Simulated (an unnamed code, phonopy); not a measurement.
# How Au (Gold, Fm-3m) expands on warming, part 2 of 5

Aim: the lattice, expansion, heat capacity and bulk modulus of Au (Gold) as it warms.

What experiment has found for this phase:
- volume expansion coefficient 42.8 1e-6/K near room temperature (given in “The thermal expansion of gold: point defect concentrations and pre-melting in a face-centred cubic metal”, 2018, pmc:5884389)

unnamed code; DFT PBEsol, scalar-relativistic, plane waves, PAW.

So far. Step 2 (A first coarse run): The start is under 2.7 GPa at this level and looks like a metal on this mesh. Step 4 (Tight relaxation): The residual pressure is -4.8e-5 GPa, small enough for phonons.

The database entry behind the starting cell differs from later determinations by our own check (0.1 to 0.3 % short, probably kX units), so it need not match the best structure at ambient conditions.

## Step 5: Phonons on strained cells, cutoff 487.2 eV, k-mesh 20×20×20

Thermal expansion follows from how the free energy of the vibrations (and of the electrons in a metal) changes with strain, so the program makes strained cells, their phonons and a fit in one run.

Contents of input.yaml:

```yaml
crystal:
  lattice:
    - [0.0, 2.041730382, 2.041730382]
    - [2.041730382, 0.0, 2.041730382]
    - [2.041730382, 2.041730382, 0.0]
  atoms:
    - { symbol: Au, position: [0.0, 0.0, 0.0] }
kpoints:
  mp_grid: { grid: [20, 20, 20] }
hamiltonian:
  xc: pbesol
scf:
  occupations: { method: methfessel_paxton, width: 0.2 }
output:
  eigenvalues: true
phonons:
  method: dfpt
  qmesh: [2, 2, 2]
  temperatures: { t_max: 1200.0, t_step: 50 }
  thermal_expansion: {}
```

On the command line:

```bash
$ dft run input.yaml --threads 4 --pin off --max-ram 8192MiB --backend cpu --events-out ev --progress --plain --runs-dir out
```

Numbers of over 12 decimals in the logs are rounded to 6 here.

Output:

```text
[...]
Crystal: 1 atoms, lattice volume = 17.023 Å³
Basis set: ecut = 487.2 eV, 411 PW (Γ), exchange–correlation on 48×48×48 points (8 copies of the dense FFT grid, shifted against one another)
Bands: 14, of which v1, the nominal top of the filled ones, is band 10 counted from 1 (9 counted from 0)
Symmetry: 48 space group operations
[...]
k-points: 256 of 8000
[...]
SCF iter   1: F=—  HF=-13007.102363 eV  |F-HF|=—  |Δ(HF+E_count)|=         —  Δρ=6.07e-3  dr2=5.88e-3  ethr=1.77e-3  ⟨swp⟩=4.2  Hψ=17149  notcnv=0
[...]
SCF iter   7: F=-13007.100683 eV  HF=-13007.100683 eV  |F-HF|=3.64e-12  |Δ(HF+E_count)|=  2.00e-11  S|Δr|=    0.00e0  Δρ=4.51e-8  dr2=1.91e-13  ethr=1.00e-12  ⟨swp⟩=6.0  Hψ=14417  notcnv=0
SCF 1 converged in 7 iterations: F = -13007.100683 eV  dr2 = 1.91e-13
[...]
relax step   1: F+E_penalty+E_count = -13007.10068337 eV  Δ(F+E_penalty+E_count) = +0.000e0 eV  max|allowed force component| = 0.000e0 eV/Å  Δτ_max = 0.0000 Å  (7 SCF iters, accepted)
SCF converged after 7 iterations
[...]
Free energy (F): -13007.100683 eV
[...]
Internal energy: -13007.100944 eV  (E = F + TS)
E sigma→0 (E₀):  -13007.100748 eV
Entropy (-TS):   0.000260 eV (0.260 meV/atom)
Fermi energy:    20.447180 eV
[...]
--- Stress (GPa, compression-positive) ---
       -0.010722       0.000000      -0.000000
        0.000000      -0.010722       0.000000
       -0.000000      -0.000000      -0.010722
  P = ⅓ Tr σ = -0.0107 GPa (-0.107 kbar)
--- Band table (eV; the first three rows and the last of 256) ---
  k-point 0: bands = [... 6 lower, 15.7952, 15.7952, 17.3338, 17.3338, 34.8941, 38.8973, 38.8973, 38.8973]
  k-point 1: bands = [... 6 lower, 15.8261, 15.8261, 17.3194, 17.3194, 34.9996, 38.3119, 39.0025, 39.0025]
  k-point 2: bands = [... 6 lower, 15.9090, 15.9090, 17.2871, 17.2871, 35.2632, 37.0372, 39.3042, 39.3042]
  k-point 255: bands = [... 6 lower, 15.3130, 17.1720, 18.8712, 25.1780, 26.7446, 26.7446, 29.8823, 42.9575]
── thermal expansion: 3 new cells, 3 in all ──
thermal expansion: relaxation of cell 2
thermal expansion: relaxation of cell 3
── thermal expansion: 2 new cells, 5 in all ──
thermal expansion: relaxation of cell 4
thermal expansion: lower-state search of cell 4
thermal expansion: electrons of cell 4
thermal expansion: phonons of cell 4
thermal expansion: relaxation of cell 5
thermal expansion: electrons of cell 1
thermal expansion: electrons of cell 2
thermal expansion: electrons of cell 3
thermal expansion: electrons of cell 5
thermal expansion: phonons of cell 5
── thermal expansion: 7 new cells, 12 in all ──
thermal expansion: relaxation of cell 6
thermal expansion: relaxation of cell 7
thermal expansion: relaxation of cell 8
thermal expansion: relaxation of cell 9
thermal expansion: relaxation of cell 10
thermal expansion: relaxation of cell 11
thermal expansion: relaxation of cell 12
thermal expansion: electrons of cell 6
thermal expansion: electrons of cell 7
thermal expansion: electrons of cell 8
thermal expansion: electrons of cell 9
thermal expansion: electrons of cell 10
thermal expansion: electrons of cell 11
thermal expansion: electrons of cell 12
thermal expansion: phonons of cell 6
thermal expansion: phonons of cell 7
thermal expansion: phonons of cell 8
thermal expansion: phonons of cell 9
--- Relaxed structure (1 steps of the walk, 1 accepted, 0 SCFs on fresh bases) ---
  F+E_penalty+E_count = -13007.10068337 eV   max|allowed force component| = 0.000e0 eV/Å
  atoms:
    - { symbol: Au, position: [0.0, 0.0, 0.0] }
--- Thermal expansion: 12 cells in 3 rounds, 0 GPa ---
  no lower state was reached at cell 4; its state was not examined: fill_not_monotonic
  without vibrations: a 2.88739, b 2.88739, c 2.88739 Å, V 17.0216 Å³, B 174.40 GPa
  at 0 K: a 2.89005, b 2.89005, c 2.89005 Å, V 17.0688 Å³, B 172.34 GPa
  zero-point expansion: a +0.092, b +0.092, c +0.092, V +0.277 %
      T/K        a/Å        b/Å        c/Å       V/Å³ | expansion of a, b, c, V (1e-6/K)   | that of V in the mean from 25 °C | C_P, C_V (J/mol K of the cell) | B_T, B_S (GPa)
     0.00    2.89005    2.89005    2.89005    17.0688 |    0.00    0.00    0.00    0.00 |   34.93 |     0.000     0.000 |   172.34   172.34
   150.00    2.89394    2.89394    2.89394    17.1377 |   13.55   13.55   13.55   40.66 |   43.32 |    23.796    23.370 |   166.25   169.28
   298.15    2.90016    2.90016    2.90016    17.2484 |   15.23   15.23   15.23   45.68 |       - |    25.738    24.718 |   157.88   164.40
   400.00    2.90479    2.90479    2.90479    17.3312 |   16.12   16.12   16.12   48.35 |   47.12 |    26.464    24.983 |   151.76   160.76
   550.00    2.91212    2.91212    2.91212    17.4628 |   17.55   17.55   17.55   52.66 |   49.36 |    27.480    25.201 |   142.15   155.01
   700.00    2.92018    2.92018    2.92018    17.6081 |   19.33   19.33   19.33   57.99 |   51.89 |    28.640    25.354 |   131.66   148.72
   850.00    2.92914    2.92914    2.92914    17.7708 |   21.67   21.67   21.67   65.02 |   54.88 |    30.101    25.485 |   120.04   141.79
  1000.00    2.93936    2.93936    2.93936    17.9574 |   24.97   24.97   24.97   74.91 |   58.57 |    32.098    25.608 |   106.93   134.03
  1150.00    2.95143    2.95143    2.95143    18.1795 |   30.09   30.09   30.09   90.27 |   63.37 |    35.132    25.728 |    91.67   125.18
  1200.00    2.95605    2.95605    2.95605    18.2650 |   32.53   32.53   32.53   97.58 |   65.35 |    36.564    25.768 |    85.91   121.91
  the static fit leaves 0.003 meV an atom of the energies and, of the stresses, 0.000 GPa of each cell's largest along a strain (root mean squares over the cells), whose Pulay part it has at -0.016 GPa
  vibrations' free energy: its fit leaves 0.0003 meV an atom at the most
  the electrons' free energy at temperature is in it; its fit leaves 0.0002 meV an atom at the most
  free energies summed between the sampled wave vectors
  estimated error of the fitted expansion in any direction: up to 0.093e-6/K, at 1200 K (an estimate, not a bound: it was exceeded on models of known expansion)
  by sums over the sampled wave vectors an expansion of the volume parts by up to 29.10e-6/K
  by a static energy of one degree less an expansion of the volume parts by up to 0.38e-6/K
```

Wall time 5.2 min (4 threads of Arm Neoverse V2, shared host); peak memory 1.5 GiB; 19 min of CPU time.

This step gave:

```
pressure                                         : -0.01072 GPa
volume expansion coefficient at 298 K            : 45.68 1e-6/K
C_P at 298 K                                     : 25.74 J/mol-atom/K
entropy at 298 K                                 : 48.12 J/mol-atom/K
isothermal bulk modulus at 298 K                 : 157.9 GPa
Grüneisen parameter at 298 K                     : 3.030
volume at 298 K                                  : 17.25 Å³/atom
principal linear expansion coefficients at 298 K : 15.23, 15.23, 15.23 1e-6/K
```

Strained cells of the study; zero-point energy where phonons were solved; the pressures are stresses at a fixed cutoff and can carry an offset from the finite basis. Expansion cells, by row:

```csv
cell,|a| (Å),|b| (Å),|c| (Å),V (Å³/atom),E - E_lowest (meV/atom),"pressure, compression positive (GPa)",gap (eV),zero-point energy (meV/atom)
1,2.887,2.887,2.887,17.02,0,-0.027,-,-
2,2.911,2.911,2.911,17.43,5.167,-3.919,-,-
3,2.865,2.865,2.865,16.62,5.421,4.432,-,-
4,2.888,2.888,2.888,17.03,0.001,-0.077,-,17.25
5,2.902,2.902,2.902,17.28,2.126,-2.572,-,16.48
6,2.918,2.918,2.918,17.57,8.969,-5.07,-,15.65
7,2.933,2.933,2.933,17.85,19.64,-7.236,-,14.86
8,2.949,2.949,2.949,18.13,34.12,-9.199,-,14.06
9,2.964,2.964,2.964,18.42,52.18,-10.97,-,13.27
10,2.859,2.859,2.859,16.53,8.397,5.592,-,-
11,2.873,2.873,2.873,16.77,2.011,2.64,-,-
12,2.988,2.988,2.988,18.86,86.04,-13.33,-,-
```

Quasi-harmonic; a, b, c are the run's own cell vectors. Expansion, by row:

```csv
T (K),a (Å),b (Å),c (Å),alpha (deg),beta (deg),gamma (deg),cell volume (Å³/cell),alpha_a (1e-6/K),alpha_b (1e-6/K),alpha_c (1e-6/K),alpha_V (1e-6/K),C_P (J/mol-atom/K),C_V (J/mol-atom/K),S (J/mol-atom/K),B_T (GPa),B_S (GPa),Grueneisen,extrapolation,fit error (1e-6/K)
0,2.89,2.89,2.89,60,60,60,17.07,0,0,0,0,0,0,0,172.3,172.3,-,0,0
50,2.891,2.891,2.891,60,60,60,17.08,8.11,8.11,8.11,24.34,14.61,14.56,8.92,171.3,172,2.946,0,0
100,2.892,2.892,2.892,60,60,60,17.1,12.21,12.21,12.21,36.63,21.69,21.46,21.78,168.9,170.8,2.97,0,0
150,2.894,2.894,2.894,60,60,60,17.14,13.55,13.55,13.55,40.66,23.8,23.37,31.04,166.2,169.3,2.985,0,0
200,2.896,2.896,2.896,60,60,60,17.17,14.27,14.27,14.27,42.8,24.74,24.12,38.03,163.5,167.7,3,0,0.01
250,2.898,2.898,2.898,60,60,60,17.21,14.79,14.79,14.79,44.36,25.32,24.5,43.62,160.7,166,3.015,0,0.01
298.1,2.9,2.9,2.9,60,60,60,17.25,15.23,15.23,15.23,45.68,25.74,24.72,48.12,157.9,164.4,3.03,0,0.01
300,2.9,2.9,2.9,60,60,60,17.25,15.24,15.24,15.24,45.72,25.75,24.73,48.27,157.8,164.3,3.031,0,0.01
350,2.902,2.902,2.902,60,60,60,17.29,15.68,15.68,15.68,47.03,26.12,24.87,52.27,154.8,162.6,3.048,0,0.01
400,2.905,2.905,2.905,60,60,60,17.33,16.12,16.12,16.12,48.35,26.46,24.98,55.78,151.8,160.8,3.065,0,0.01
450,2.907,2.907,2.907,60,60,60,17.37,16.57,16.57,16.57,49.7,26.8,25.07,58.92,148.6,158.9,3.084,0,0.01
500,2.91,2.91,2.91,60,60,60,17.42,17.05,17.05,17.05,51.14,27.13,25.14,61.76,145.4,157,3.103,0,0.02
550,2.912,2.912,2.912,60,60,60,17.46,17.55,17.55,17.55,52.66,27.48,25.2,64.36,142.2,155,3.124,0,0.02
600,2.915,2.915,2.915,60,60,60,17.51,18.1,18.1,18.1,54.3,27.84,25.26,66.77,138.8,153,3.146,0,0.02
650,2.917,2.917,2.917,60,60,60,17.56,18.69,18.69,18.69,56.07,28.23,25.31,69.01,135.3,150.9,3.169,0,0.02
700,2.92,2.92,2.92,60,60,60,17.61,19.33,19.33,19.33,57.99,28.64,25.35,71.12,131.7,148.7,3.193,0,0.03
750,2.923,2.923,2.923,60,60,60,17.66,20.03,20.03,20.03,60.1,29.09,25.4,73.11,127.9,146.5,3.219,0,0.03
800,2.926,2.926,2.926,60,60,60,17.71,20.81,20.81,20.81,62.43,29.57,25.44,75,124.1,144.2,3.247,0,0.03
850,2.929,2.929,2.929,60,60,60,17.77,21.67,21.67,21.67,65.02,30.1,25.48,76.81,120,141.8,3.277,0,0.03
900,2.932,2.932,2.932,60,60,60,17.83,22.64,22.64,22.64,67.91,30.69,25.53,78.55,115.9,139.3,3.31,0,0.03
950,2.936,2.936,2.936,60,60,60,17.89,23.73,23.73,23.73,71.18,31.35,25.57,80.22,111.5,136.7,3.345,0,0.04
1000,2.939,2.939,2.939,60,60,60,17.96,24.97,24.97,24.97,74.91,32.1,25.61,81.85,106.9,134,3.383,0,0.04
1050,2.943,2.943,2.943,60,60,60,18.03,26.41,26.41,26.41,79.22,32.95,25.65,83.44,102.1,131.2,3.425,0,0.04
1100,2.947,2.947,2.947,60,60,60,18.1,28.09,28.09,28.09,84.26,33.95,25.69,84.99,97.06,128.3,3.47,0,0.03
1150,2.951,2.951,2.951,60,60,60,18.18,30.09,30.09,30.09,90.27,35.13,25.73,86.53,91.67,125.2,3.521,0,0.04
1200,2.956,2.956,2.956,60,60,60,18.27,32.53,32.53,32.53,97.58,36.56,25.77,88.05,85.91,121.9,3.578,0,0.09
```

Table of expansion coefficient by temperature; values in 1e-6/K:

```csv
temperature (K),volume,principal 1
0,0,0
50,24.3,8.11
100,36.6,12.2
150,40.7,13.6
200,42.8,14.3
250,44.4,14.8
298,45.7,15.2
300,45.7,15.2
350,47.0,15.7
400,48.4,16.1
450,49.7,16.6
500,51.1,17.1
550,52.7,17.6
600,54.3,18.1
650,56.1,18.7
700,58.0,19.3
750,60.1,20.0
800,62.4,20.8
850,65.0,21.7
900,67.9,22.6
950,71.2,23.7
1000,74.9,25.0
1050,79.2,26.4
1100,84.3,28.1
1150,90.3,30.1
1200,97.6,32.5
```

At 298 K the volume expansion is 45.7 × 10⁻⁶/K and B_T is 158 GPa. The q-mesh is coarse, so this is a first estimate. The program raised the cutoff to 487.2 eV by itself: with no cutoff typed, the study takes about 1.16 times the default for its relaxations and scales it with the volume for the phonons.

## Step 6: Quasi-harmonic fit by phonopy

This step: DFT PBEsol, scalar-relativistic, plane waves, PAW (phonopy 4.10.0).

This step gave:

* volume expansion coefficient at 300 K: 45.66 1e-6/K
* isothermal bulk modulus at 300 K: 157.9 GPa
* C_P at 300 K: 25.86 J/mol-atom/K
* Grüneisen parameter at 300 K: 3.055

Table of energy (each curve on its own zero) by volume; values in meV/atom:

```csv
volume (Å³/atom),static,F at 0 K,F at 300 K,F at 1200 K
17.027,0,1.98,9.9,39.1
17.284,2.12,3.35,8.47,27.2
17.570,8.97,9.36,11.2,18.0
17.848,19.6,19.2,17.8,12.5
18.130,34.1,32.9,28.0,10.0
18.417,52.2,50.2,41.5,10.1
```

Phonopy-qha, vinet fit of F(V) at each temperature. Qha vinet, by row:

```csv
T (K),fitted volume (Å³/atom),alpha_V (1e-6/K),B_T (GPa),C_P (J/mol-atom/K),Grueneisen
100,17.1,35.4,169,21.94,2.881
150,17.14,40.36,166.4,24.09,2.978
200,17.17,42.68,163.7,24.95,3.011
250,17.21,44.28,160.8,25.46,3.034
300,17.25,45.66,157.9,25.86,3.055
350,17.29,46.97,154.9,26.2,3.076
400,17.33,48.29,151.9,26.52,3.097
450,17.37,49.66,148.7,26.84,3.12
500,17.42,51.12,145.4,27.17,3.144
550,17.46,52.67,142.1,27.51,3.17
600,17.51,54.34,138.6,27.87,3.197
650,17.56,56.16,135,28.25,3.225
700,17.61,58.13,131.4,28.67,3.255
750,17.66,60.29,127.6,29.11,3.288
800,17.71,62.67,123.7,29.6,3.322
850,17.77,65.3,119.7,30.14,3.359
900,17.83,68.23,115.5,30.73,3.398
950,17.89,71.49,111.2,31.39,3.44
1000,17.96,75.16,106.8,32.13,3.485
1050,18.03,79.32,102.2,32.98,3.534
1100,18.1,84.05,97.54,33.94,3.586
1150,18.18,89.49,92.66,35.06,3.643
```

Table of volume expansion coefficient by temperature; values in 1e-6/K:

```csv
temperature (K),"phonopy-qha, Vinet",unnamed code's own study
100,35.4,36.6
150,40.4,40.7
200,42.7,42.8
250,44.3,44.4
300,45.7,45.7
350,47.0,47.0
400,48.3,48.4
450,49.7,49.7
500,51.1,51.1
550,52.7,52.7
600,54.3,54.3
650,56.2,56.1
700,58.1,58.0
750,60.3,60.1
800,62.7,62.4
850,65.3,65.0
900,68.2,67.9
950,71.5,71.2
1000,75.2,74.9
1050,79.3,79.2
1100,84.0,84.3
1150,89.5,90.3
```

The fit gives a volume expansion of 45.7 × 10⁻⁶/K at 300 K, against 45.7 at 298 K from the study itself, whose static fit uses more cells.

[end of part 2 of 5]

[Logs are printed without paths, hosts, clocks, repeated set-up lines and the standing remarks that a program may print on its own settings, such as how far it seeks lower states.]

[Hosts, paths, dates, database ids (printed as entryN), source tags and the programs' standing remarks are cut or masked in the printed files.]

[A step with changed settings may run another functional than the one named; its input shows which.]
